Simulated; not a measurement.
Entries from a set of simulations; values are calculated unless marked as measured. Some values are withheld and marked by numbers in brackets.

```
! title: GdCo5: parallel and opposed starts
! method: LDA with U = 6 eV on Gd f; plane-wave spin-polarised DFT, collinear, default PAW files, self-consistent single point (and 1 further level or step)
! program: unnamed code
! settings of one run: cutoff 420 eV, 8×8×8 k-mesh, Fermi-Dirac occupations, smearing width 0.15 eV, start orbitals atoms, PAW set soft 2
! cost: 4 runs, 17 min in all on 4 threads of Arm Neoverse V1, shared host (the runs of this entry)
! notes: In doubt: warnings of the run leave room for a lower electronic state (in some of the runs), so energies may not be the lowest and differences between runs may mislead. Functional: LDA with U = 6 eV on Gd f. The cell is a database entry; whether it is the phase that this substance takes at low temperature was not checked, so the results belong to this structure alone. The 4f shell is half filled, so it carries no orbital moment to first order.
! lowest state found: ferrimagnetic (initial ferri ++++−−)
! largest site moment in that state: [1]
! net moment a cell in that state: 0.3 μB
CELL_PARAMETERS angstrom
4.96000 0.00000 0.00000
-2.48000 4.29549 0.00000
0.00000 0.00000 3.98900
ATOMIC_POSITIONS crystal
Gd 0.00000 0.00000 0.00000
Co 0.50000 0.00000 0.50000
Co 0.50000 0.50000 0.50000
Co 0.00000 0.50000 0.50000
Co 0.33333 0.66667 0.00000
Co 0.66667 0.33333 0.00000
```

Fill in the bracketed values.

[1] largest site moment in that state (GdCo5): 7.16 μB. Of the runs that finished, the ferrimagnetic state from the start «ferri ++++−−» lies lowest, with moments up to 7.16 μB.

[Logs and program files are shortened in this print: banners, set-up blocks, solver, clock and traceback lines can be left out without a mark of their own.]

[Logs are printed without paths, hosts, clocks, repeated set-up lines and the standing remarks that a program may print on its own settings, such as how far it seeks lower states.]

[Hosts, paths, dates, database ids (printed as entryN), source tags and the programs' standing remarks are cut or masked in the printed files.]

[Where a cell is said to come from a database of computed structures, the database is the Materials Project.]
